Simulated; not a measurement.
# Charge state −2 of O_i (void) in SiC (P6_3mc)

Wanted: the geometry of O_i (void) at charge −2 in SiC (P6_3mc), and the states that it brings. We take a cell of 108 host atoms with 1 O put in.

Program: an electronic-structure code. Level of theory: plane-wave PAW DFT, r2SCAN; relaxation and single points of a defect supercell at fixed charge in a uniform background. Results are calculated unless marked as measured.

## Step 1: Starting point

The cell holds 109 atoms: 54 Si, 54 C and 1 O. Cell: a = 9.236 Å, b = 9.236 Å, c = 15.108 Å, α = 90.0°, β = 90.0°, γ = 120.0°. It derives from SiC (space group P6_3mc). Nearest the centre at fractional (0.111, 0.222, 0.437): O109 at 0.00 Å, Si5 at 2.01 Å, Si53 at 2.01 Å, Si17 at 2.01 Å, C8 at 2.01 Å, C56 at 2.01 Å, C20 at 2.01 Å, Si74 at 2.37 Å. The cell carries charge −2.

Screening for the image-charge correction: ε∞ = (7.09, 7.09, 7.35), ε0 = (10.43, 10.43, 10.95), computed on the host (DFPT, PBEsol, on the r2SCAN cell), and a cell off the functional's own equilibrium shifts the ionic part.

The cell's shortest repeat is 9.2 Å.

## Step 2: Relaxation, r2SCAN

Each atom starts 0.05 Å or so off its site in a random direction: a symmetric start keeps its symmetry, and would miss off-centre moves and Jahn–Teller distortions. Forces are taken at one point at (¼, ¼, ¼). The cell holds 2 electrons more than the neutral one, with a uniform background that keeps it neutral on the whole.

Contents of qm2.relax/input.yaml:

```yaml
crystal:
  lattice:
    - [9.23599493, 0.0, 0.0]
    - [-4.61799746, 7.99860624, 0.0]
    - [0.0, 0.0, 15.1078644]
  atoms:
    - { symbol: Si, position: [0.11111111, 0.22222222, 0.8329854] }
    - { symbol: Si, position: [0.22222222, 0.11111111, 0.3329854] }
    - { symbol: Si, position: [0.22222222, 0.11111111, 0.66650102] }
    - { symbol: Si, position: [0.11111111, 0.22222222, 0.16650102] }
    - { symbol: Si, position: [0.0, 0.0, 0.49972248] }
[... 2 atom lines left out ...]
    - { symbol: C, position: [0.0, 0.0, 0.37436694] }
    - { symbol: C, position: [0.11111111, 0.22222222, 0.70799668] }
    - { symbol: C, position: [0.22222222, 0.11111111, 0.20799668] }
    - { symbol: C, position: [0.22222222, 0.11111111, 0.54152848] }
[... 2 atom lines left out ...]
    - { symbol: Si, position: [0.22222222, 0.44444444, 0.3329854] }
    - { symbol: Si, position: [0.22222222, 0.44444444, 0.66650102] }
[... 1 atom line left out ...]
    - { symbol: Si, position: [0.0, 0.33333333, 0.49972248] }
[... 2 atom lines left out ...]
    - { symbol: C, position: [0.0, 0.33333333, 0.37436694] }
[... 1 atom line left out ...]
    - { symbol: C, position: [0.22222222, 0.44444444, 0.20799668] }
    - { symbol: C, position: [0.22222222, 0.44444444, 0.54152848] }
[... 2 atom lines left out ...]
    - { symbol: Si, position: [0.22222222, 0.77777778, 0.3329854] }
[... 2 atom lines left out ...]
    - { symbol: Si, position: [0.0, 0.66666667, 0.49972248] }
[... 2 atom lines left out ...]
    - { symbol: C, position: [0.0, 0.66666667, 0.37436694] }
[... 2 atom lines left out ...]
    - { symbol: C, position: [0.22222222, 0.77777778, 0.54152848] }
[... 2 atom lines left out ...]
    - { symbol: Si, position: [0.55555556, 0.11111111, 0.3329854] }
[... 2 atom lines left out ...]
    - { symbol: Si, position: [0.33333333, 0.0, 0.49972248] }
[... 2 atom lines left out ...]
    - { symbol: C, position: [0.33333333, 0.0, 0.37436694] }
[... 2 atom lines left out ...]
    - { symbol: C, position: [0.55555556, 0.11111111, 0.54152848] }
[... 2 atom lines left out ...]
    - { symbol: Si, position: [0.55555556, 0.44444444, 0.3329854] }
[... 2 atom lines left out ...]
    - { symbol: Si, position: [0.33333333, 0.33333333, 0.49972248] }
[... 2 atom lines left out ...]
    - { symbol: C, position: [0.33333333, 0.33333333, 0.37436694] }
[... 2 atom lines left out ...]
    - { symbol: C, position: [0.55555556, 0.44444444, 0.54152848] }
[... 2 atom lines left out ...]
    - { symbol: Si, position: [0.55555556, 0.77777778, 0.3329854] }
[... 2 atom lines left out ...]
    - { symbol: Si, position: [0.33333333, 0.66666667, 0.49972248] }
[... 2 atom lines left out ...]
    - { symbol: C, position: [0.33333333, 0.66666667, 0.37436694] }
[... 2 atom lines left out ...]
    - { symbol: C, position: [0.55555556, 0.77777778, 0.54152848] }
[... 2 atom lines left out ...]
    - { symbol: Si, position: [0.88888889, 0.11111111, 0.3329854] }
    - { symbol: Si, position: [0.88888889, 0.11111111, 0.66650102] }
[... 1 atom line left out ...]
    - { symbol: Si, position: [0.66666667, 0.0, 0.49972248] }
[... 2 atom lines left out ...]
    - { symbol: C, position: [0.66666667, 0.0, 0.37436694] }
[... 1 atom line left out ...]
    - { symbol: C, position: [0.88888889, 0.11111111, 0.20799668] }
    - { symbol: C, position: [0.88888889, 0.11111111, 0.54152848] }
[... 2 atom lines left out ...]
    - { symbol: Si, position: [0.88888889, 0.44444444, 0.3329854] }
[... 2 atom lines left out ...]
    - { symbol: Si, position: [0.66666667, 0.33333333, 0.49972248] }
[... 2 atom lines left out ...]
    - { symbol: C, position: [0.66666667, 0.33333333, 0.37436694] }
[... 2 atom lines left out ...]
    - { symbol: C, position: [0.88888889, 0.44444444, 0.54152848] }
[... 2 atom lines left out ...]
    - { symbol: Si, position: [0.88888889, 0.77777778, 0.3329854] }
[... 2 atom lines left out ...]
    - { symbol: Si, position: [0.66666667, 0.66666667, 0.49972248] }
[... 2 atom lines left out ...]
    - { symbol: C, position: [0.66666667, 0.66666667, 0.37436694] }
[... 2 atom lines left out ...]
    - { symbol: C, position: [0.88888889, 0.77777778, 0.54152848] }
[... 1 atom line left out ...]
    - { symbol: O, position: [0.111111, 0.222222, 0.437048] }
  host:
    repeats: [3, 3, 1]
    atoms:
      - { symbol: Si, position: [0.33333333, 0.66666667, 0.8329854] }
      - { symbol: Si, position: [0.66666667, 0.33333333, 0.3329854] }
      # ... 10 more atoms of the perfect host
total_charge: -2
basis:
  ecutwfc: 500
  xc_grid: 2
hamiltonian:
  xc: r2scan
  pseudopotentials: { kind: paw, paw: { folder: soft_1 } }
kpoints:
  mp_grid: { grid: [1, 1, 1], shift: [0.25, 0.25, 0.25] }
scf:
  occupations: { method: fixed }
  max_iter: 100
output:
  forces: true
  charged_corrections:
    epsilon: [7.09, 7.09, 7.35]
    static_epsilon: [10.43, 10.43, 10.95]
    defect_position: [0.111111, 0.222222, 0.437048]
relax:
  f_tol: 0.02
  max_steps: 80
  random_displacement: { amplitude: 0.05, seed: 5129 }
checkpoint:
  write: "../qm2.relax.run"
  compress: false
  write_wavefunctions: true
  write_every: 100000
```

Launch:

```
> dft run input.yaml --threads 4 --pin off --max-ram 15073MiB --backend cpu --events-out ev --progress --plain --runs-dir out
```

Numbers of over 12 decimals in the logs are rounded to 6 here.

The log of the run:

```text
[... repeated set-up lines and file paths are left out, and long positions are rounded to six places ...]
Engine: dft, aarch64-unknown-linux-gnu
Pseudopotentials: kind: paw
Pseudopotential: Si, paw, valence charge 4, recommended cutoff 500 eV (meta_gga), soft_1/Si.paw
Pseudopotential: C, paw, valence charge 4, recommended cutoff 500 eV (meta_gga), soft_1/C.paw
Pseudopotential: O, paw, valence charge 6, recommended cutoff 500 eV (meta_gga), soft_1/O.paw
Functional definition: r2SCAN
  parameter k0 = 0.174
  parameter k1 = 0.065
  parameter a1 = 4.9479
  exchange = r2scan_x(k0 = k0, k1 = k1, a1 = a1)
  correlation = r2scan_c
Crystal: 109 atoms, lattice volume = 1116.095 Å³
Basis set: ecut = 500 eV, 28399 PW (Γ), exchange–correlation on 144×144×240 points (8 copies of the dense FFT grid, shifted against one another)
Bands: 329, of which v1, the nominal top of the filled ones, is band 220 counted from 1 (219 counted from 0)
Symmetry: 1 space group operations
k-points: 1
Non-local potential: Si, projectors of the file, l = 0: 2, l = 1: 2, l = 2: 1
Non-local potential: C, projectors of the file, l = 0: 2, l = 1: 2, l = 2: 1
Non-local potential: O, projectors of the file, l = 0: 2, l = 1: 2, l = 2: 1
PAW form: soft (Blöchl's): semilocal exchange-correlation on the pseudo side does not see the compensation charge
PAW frozen core: Si, regenerated for the run's functional (the file was generated under x = pbe(κ = 0.804, μ = 0.219515), c = pbe(β = 0.066725))
PAW frozen core: C, regenerated for the run's functional (the file was generated under x = pbe(κ = 0.804, μ = 0.219515), c = pbe(β = 0.066725))
PAW frozen core: O, regenerated for the run's functional (the file was generated under x = pbe(κ = 0.804, μ = 0.219515), c = pbe(β = 0.066725))
PAW one-centre angular grid: Si, 302 points (default); XC on 160 Gauss nodes
PAW one-centre angular grid: C, 302 points (default); XC on 219 of its mesh's 2255 points in the sphere
PAW one-centre angular grid: O, 302 points (default); XC on 160 Gauss nodes
Initial density: superposition of atomic densities (chi_scale 0.1, normalization cell, long waves kept (reshape's long-wave potential 0.71 eV rms))
Initial wavefunctions: pseudopotential atomic-orbital guess
Functional: x = r2scan, c = r2scan; τ floored in thin density (d = 2e-4 eV/Å³)
SCF iter   1: F=—  HF=-48732.170029 eV  |F-HF|=—  |Δ(HF+E_count)|=         —  Δρ=1.47e-1  dr2=3.97e2  dr2_τ=3.00e1  ethr=3.10e-3  ⟨swp⟩=5.0  Hψ=1120  notcnv=0  defer=106
preconditioner: auto → Resta (q_TF=auto, 2.336 Å⁻¹)  ε∞=4.0  [insulator: Δε(μ)=0.079 eV  Ē_g=13.572 eV  n_scr=244 (ndim 8)  ℏωp=23.3 eV  f_vac=0.000  ε∞_Penn≈4.0]
SCF iter   2: F=—  HF=-48691.020786 eV  |F-HF|=—  |Δ(HF+E_count)|=    4.11e1  Δρ=9.01e-2  dr2=1.12e2  dr2_τ=1.14e1  ethr=3.10e-3  ⟨swp⟩=5.0  Hψ=1012  notcnv=0  defer=107
SCF iter   3: F=—  HF=-48670.474963 eV  |F-HF|=—  |Δ(HF+E_count)|=    2.05e1  Δρ=3.53e-2  dr2=1.65e1  dr2_τ=6.17e-1  ethr=3.10e-3  ⟨swp⟩=4.0  Hψ=794  notcnv=0  defer=105
SCF iter   4: F=—  HF=-48672.211314 eV  |F-HF|=—  |Δ(HF+E_count)|=    1.74e0  Δρ=4.44e-2  dr2=5.28e1  dr2_τ=1.28e0  ethr=3.10e-3  ⟨swp⟩=5.0  Hψ=581  notcnv=0  defer=106  recentre
SCF iter   5: F=—  HF=-48673.728116 eV  |F-HF|=—  |Δ(HF+E_count)|=    1.52e0  Δρ=2.28e-2  dr2=1.56e1  dr2_τ=2.31e-1  ethr=3.10e-3  ⟨swp⟩=4.0  Hψ=573  notcnv=0  defer=105
SCF iter   6: F=—  HF=-48672.500871 eV  |F-HF|=—  |Δ(HF+E_count)|=    1.23e0  Δρ=1.75e-2  dr2=9.20e0  dr2_τ=1.68e-1  ethr=3.10e-3  ⟨swp⟩=2.0  Hψ=339  notcnv=0  defer=107
SCF iter   7: F=—  HF=-48671.354934 eV  |F-HF|=—  |Δ(HF+E_count)|=    1.15e0  Δρ=1.05e-2  dr2=3.65e0  dr2_τ=6.18e-2  ethr=2.09e-3  ⟨swp⟩=2.0  Hψ=342  notcnv=0  defer=107
SCF iter   8: F=—  HF=-48670.816280 eV  |F-HF|=—  |Δ(HF+E_count)|=   5.39e-1  Δρ=4.16e-3  dr2=5.64e-1  dr2_τ=1.04e-2  ethr=8.29e-4  ⟨swp⟩=2.0  Hψ=559  notcnv=0  defer=107
SCF iter   9: F=—  HF=-48670.737165 eV  |F-HF|=—  |Δ(HF+E_count)|=   7.91e-2  Δρ=9.52e-4  dr2=2.49e-2  dr2_τ=6.50e-4  ethr=1.28e-4  ⟨swp⟩=3.0  Hψ=563  notcnv=0  defer=107
SCF iter  10: F=—  HF=-48670.734223 eV  |F-HF|=—  |Δ(HF+E_count)|=   2.94e-3  Δρ=2.43e-4  dr2=1.38e-3  dr2_τ=4.53e-5  ethr=5.66e-6  ⟨swp⟩=3.0  Hψ=452  notcnv=0  defer=107
SCF iter  11: F=—  HF=-48670.734159 eV  |F-HF|=—  |Δ(HF+E_count)|=   6.42e-5  Δρ=3.68e-4  dr2=4.31e-3  dr2_τ=1.08e-4  ethr=3.13e-7  ⟨swp⟩=3.0  Hψ=450  notcnv=0  defer=107
SCF iter  12: F=—  HF=-48670.733632 eV  |F-HF|=—  |Δ(HF+E_count)|=   5.27e-4  Δρ=1.74e-5  dr2=4.90e-6  dr2_τ=1.68e-6  ethr=3.13e-7  ⟨swp⟩=3.0  Hψ=552  notcnv=0  defer=107
SCF iter  13: F=-48670.733631 eV  HF=-48670.733632 eV  |F-HF|=8.69e-7  |Δ(HF+E_count)|=   3.00e-7  Δρ=6.36e-6  dr2=1.08e-6  dr2_τ=2.45e-8  ethr=1.11e-9  ⟨swp⟩=5.0  Hψ=902  notcnv=0
SCF 1 converged in 13 iterations: F = -48670.733631 eV  dr2 = 1.08e-6
  greatest PAW one-centre occupation: 0.896 electrons in one spin orbital (limit 2), on the O atom at site 108 (counted from 0), in its partial waves of l = 0
relax step   1: F+E_penalty+E_count = -48670.73363117 eV  Δ(F+E_penalty+E_count) = +0.000e0 eV  max|allowed force component| = 5.054e0 eV/Å  Δτ_max = 0.0000 Å  (13 SCF iters, dr2 threshold 1.00e-5 eV, accepted)
[... the SCF cycles and remarks between the steps are left out from here to the last step ...]
relax step   2: F+E_penalty+E_count = -48675.85683616 eV  Δ(F+E_penalty+E_count) = -5.123e0 eV  max|allowed force component| = 3.861e0 eV/Å  Δτ_max = 0.1109 Å  (7 SCF iters, dr2 threshold 1.00e-4 eV, accepted)
relax step   3: F+E_penalty+E_count = -48677.88832975 eV  Δ(F+E_penalty+E_count) = -2.031e0 eV  max|allowed force component| = 1.773e0 eV/Å  Δτ_max = 0.1960 Å  (6 SCF iters, dr2 threshold 1.00e-4 eV, accepted)
relax step   4: F+E_penalty+E_count = -48678.13687091 eV  Δ(F+E_penalty+E_count) = -2.485e-1 eV  max|allowed force component| = 5.530e-1 eV/Å  Δτ_max = 0.2000 Å  (6 SCF iters, dr2 threshold 1.00e-4 eV, accepted)
relax step   5: F+E_penalty+E_count = -48678.13025946 eV  Δ(F+E_penalty+E_count) = +6.611e-3 eV  max|allowed force component| = 5.008e-1 eV/Å  Δτ_max = 0.0838 Å  (5 SCF iters, dr2 threshold 2.97e-5 eV, rejected (line search))
relax step   6: F+E_penalty+E_count = -48678.19429667 eV  Δ(F+E_penalty+E_count) = -5.743e-2 eV  max|allowed force component| = 1.981e-1 eV/Å  Δτ_max = 0.0409 Å  (7 SCF iters, accepted)
relax step   7: F+E_penalty+E_count = -48678.20054361 eV  Δ(F+E_penalty+E_count) = -6.247e-3 eV  max|allowed force component| = 2.410e-2 eV/Å  Δτ_max = 0.0252 Å  (5 SCF iters, dr2 threshold 3.82e-6 eV, accepted)
SCF iter   1: F=—  HF=-48678.201127 eV  |F-HF|=—  |Δ(HF+E_count)|=         —  Δρ=1.11e-4  dr2=1.34e-4  dr2_τ=3.70e-4  ethr=3.36e-7  ⟨swp⟩=5.0  Hψ=627  notcnv=0  defer=107
SCF iter   2: F=—  HF=-48678.201163 eV  |F-HF|=—  |Δ(HF+E_count)|=   3.61e-5  Δρ=6.17e-5  dr2=3.66e-5  dr2_τ=4.77e-7  ethr=3.05e-8  ⟨swp⟩=2.0  Hψ=557  notcnv=0  defer=107
SCF iter   3: F=—  HF=-48678.200699 eV  |F-HF|=—  |Δ(HF+E_count)|=   4.63e-4  Δρ=1.47e-5  dr2=1.61e-6  dr2_τ=2.26e-7  ethr=8.33e-9  ⟨swp⟩=2.0  Hψ=445  notcnv=0  defer=105
SCF iter   4: F=—  HF=-48678.200699 eV  |F-HF|=—  |Δ(HF+E_count)|=   1.66e-7  Δρ=5.39e-6  dr2=1.98e-7  dr2_τ=2.37e-8  ethr=3.67e-10  ⟨swp⟩=3.0  Hψ=447  notcnv=0  defer=105
SCF iter   5: F=-48678.200699 eV  HF=-48678.200699 eV  |F-HF|=3.45e-9  |Δ(HF+E_count)|=   3.59e-8  Δρ=1.76e-6  dr2=2.45e-8  dr2_τ=2.86e-9  ethr=2.27e-11  ⟨swp⟩=5.0  Hψ=997  notcnv=0
SCF 8 converged in 5 iterations: F = -48678.200699 eV  dr2 = 2.45e-8
relax step   8: F+E_penalty+E_count = -48678.20069943 eV  Δ(F+E_penalty+E_count) = -1.558e-4 eV  max|allowed force component| = 1.153e-2 eV/Å  Δτ_max = 0.0026 Å  (5 SCF iters, accepted)
NSCF: frozen V_eff on 1 k-points
the band table was solved once a step of the walk had ended and its energy, with any forces and stress, was formed, with the checks that follow a solve (1720 applications of the Hamiltonian). They found nothing against the state; [...]
iter 1 solved again at ethr=5.57e-12 eV; its pass at ethr=3.10e-3 eV (dr2=2.45e-8 eV) is discarded
SCF iter   1: F=—  HF=-48678.200699 eV  |F-HF|=—  |Δ(HF+E_count)|=         —  Δρ=1.76e-6  dr2=2.45e-8  dr2_τ=2.86e-9  ethr=5.57e-12  ⟨swp⟩=1.0  Hψ=915  notcnv=0
SCF iter   2: F=-48678.200699 eV  HF=-48678.200699 eV  |F-HF|=3.13e-9  |Δ(HF+E_count)|=   1.82e-9  Δρ=7.81e-7  dr2=4.69e-9  dr2_τ=3.72e-10  ethr=5.57e-12  ⟨swp⟩=4.0  Hψ=777  notcnv=0
SCF 9 converged in 2 iterations: F = -48678.200699 eV  dr2 = 4.69e-9
NSCF: frozen V_eff on 1 k-points
the band table was solved once a step of the walk had ended and its energy, with any forces and stress, was formed, with the checks that follow a solve (1068 applications of the Hamiltonian). They found nothing against the state; [...]
SCF converged after 2 iterations
Free energy (F): -48678.200699 eV
Harris-Foulkes:  -48678.200699 eV  (|F-HF|=3.13e-9)
Internal energy: -48678.200699 eV  (E = F + TS)
E sigma→0 (E₀):  -48678.200699 eV
Fermi energy:    9.968784 eV
--- Per-component energies (eV) ---
  E_band       = 1413.213057
  E_kinetic    = 7441.022975
  E_local      = -5721.805338  (includes V_loc(G=0)·N_el)
  E_nonlocal   = 2440.931464
  E_hartree    = 2004.285787
  E_xc         = -5577.716797
  E_vxc        = -6505.330885  (∫ρ·V_xc dr)
  E_paw        = -33643.546805  (= ΣΔE_a)
  E_vpaw       = -554.812185  (= ΣTr[D̂ρ^β])
  E_aug_tail   = 0.001080  (compensation charges beyond the density's cutoff)
  E_vtau       = 304.634216  (kinetic-family band-sum trace: ∫τ·v_τ [+ j·A + Jᵃ·Aᵃ] dr)
  E_ewald      = -15615.875948
  E_core_change = -5.497118  (= ΣΔE_core)
  E_smearing   = -0.000000  (= −TS)
  E_closure    = 0.000000  (closes the sum)
  E_deformation_potential = -36.339482  (in the stress; not in F)
  Σ components = -48678.200699   (vs F -48678.200699, Δ=0.00e0)
--- Forces (eV/Å), atoms counted from 1 ---
  atom   1  Si    -0.00105041    -0.00083356    -0.00211125
  atom   2  Si     0.00563915    -0.00141998    -0.00681815
  [... 2 atoms left out ...]
  atom   5  Si     0.00321322     0.00563877     0.00187955
  [... 2 atoms left out ...]
  atom   8  C      0.00065024     0.00594998     0.00641486
  [... 5 atoms left out ...]
  atom  14  Si    -0.00021270     0.00412075    -0.00495451
  [... 2 atoms left out ...]
  atom  17  Si    -0.00332018    -0.00093627     0.00531787
  [... 2 atoms left out ...]
  atom  20  C      0.00159950    -0.00106531    -0.00045394
  [... 32 atoms left out ...]
  atom  53  Si     0.00231466    -0.00138811     0.00504455
  [... 2 atoms left out ...]
  atom  56  C     -0.00382624    -0.00380081     0.00190790
  [... 17 atoms left out ...]
  atom  74  Si    -0.00485163    -0.00144488    -0.00535875
  [... 34 atoms left out ...]
  atom 109  O      0.00022149    -0.00775218    -0.00255453
  max |Σ_I F_I| component: 4.15e-2 eV/Å
--- Charged-cell corrections in eV (Makov–Payne, q = -2.000 e, ε = [10.430, 10.430, 10.950]) ---
  F (periodic)     = -48678.200699  (uncorrected; the corrections below are reported, never added to it)
  E_corr1          = +0.666091  (monopole, q²α_M/2ε̄L, of the cell on which ε is isotropic)
  F Makov-Payne    = -48677.534609  (F + E_corr1; no measured alignment; for a localised charge, not one spread in a band: unchecked)
  no potential alignment in this run, which stands beside a crystal: run the host's input off dft write-host-input, and read the two finished runs by dft place-levels (neither reads a slab, a wire or a sheet, whose cell leaves a vacuum)
--- Band table (eV) ---
  k-point 0: bands = ["-11.4660", "-6.5097", "-6.0613", "-6.0341", [... 321 left out ...] "18.1919", "18.2164", "18.2610", "18.3120"]
--- Relaxed structure (8 steps of the walk, 7 accepted, 0 SCFs on fresh bases) ---
  F+E_penalty+E_count = -48678.20069943 eV   max|allowed force component| = 1.153e-2 eV/Å
  atoms:
    - { symbol: Si, position: [0.111634, 0.221754, 0.832277] }
    - { symbol: Si, position: [0.221417, 0.111984, 0.332862] }
    [... 2 atoms left out ...]
    - { symbol: Si, position: [0.007781, 0.016504, 0.498423] }
    [... 2 atoms left out ...]
    - { symbol: C, position: [-0.005063, -0.008298, 0.369673] }
    [... 5 atoms left out ...]
    - { symbol: Si, position: [0.221376, 0.443810, 0.332966] }
    [... 2 atoms left out ...]
    - { symbol: Si, position: [0.007535, 0.326002, 0.498706] }
    [... 2 atoms left out ...]
    - { symbol: C, position: [-0.004854, 0.338273, 0.369972] }
    [... 32 atoms left out ...]
    - { symbol: Si, position: [0.316943, 0.325719, 0.498426] }
    [... 2 atoms left out ...]
    - { symbol: C, position: [0.341720, 0.338551, 0.369669] }
    [... 17 atoms left out ...]
    - { symbol: Si, position: [0.889656, 0.112096, 0.332972] }
    [... 34 atoms left out ...]
    - { symbol: O, position: [0.110738, 0.222806, 0.464789] }
```

Elapsed: 5.4 min, on 4 threads of Arm Neoverse V1, shared host; peak memory 3 GiB.

Step by step:

```csv
step,energy less that of the first step (eV),largest force component (eV/Å)
1,0.0000,5.0538
2,-5.1232,3.8611
3,-7.1547,1.7731
4,-7.4032,0.5530
5,-7.3966,0.5008
6,-7.4607,0.1981
7,-7.4669,0.0241
8,-7.4671,0.0115
```

Relaxation step 5 was tried and not accepted.

The atoms that moved most (Å, from the sites as typed, ahead of the random displacement):

```csv
atom,dx,dy,dz,length
O109,-0.007,0.004,0.418,0.418
C23,-0.003,0.134,0.101,0.168
C83,-0.117,-0.063,0.101,0.167
C11,0.108,-0.062,0.096,0.157
Si5,-0.005,0.132,-0.021,0.133
Si53,-0.117,-0.061,-0.021,0.133
Si17,0.103,-0.059,-0.017,0.120
C20,-0.068,0.039,-0.068,0.104
```

The largest force component ends at 0.0115 eV/Å, within the tolerance of 0.02 eV/Å. The energy fell by 7.47 eV, counted from the randomly displaced start.

Neighbours of O109 at the end:

```csv
atom,distance (Å)
Si53,1.726
Si5,1.727
Si17,1.729
C11,2.286
C83,2.286
C23,2.287
C20,2.338
C56,2.341
C8,2.341
```

(Part 1 of 2 ends here.)

[Logs are printed without paths, hosts, clocks, repeated set-up lines and the standing remarks that a program may print on its own settings, such as how far it seeks lower states.]

[Hosts, paths, dates, database ids (printed as entryN), source tags and the programs' standing remarks are cut or masked in the printed files.]

[A defect's name tells the site on which it was built; relaxed atoms can leave that site.]

[For some hosts the program warned that the k-mesh of the response run may be too coarse for force constants and the static dielectric constant; such warnings are not shown here.]
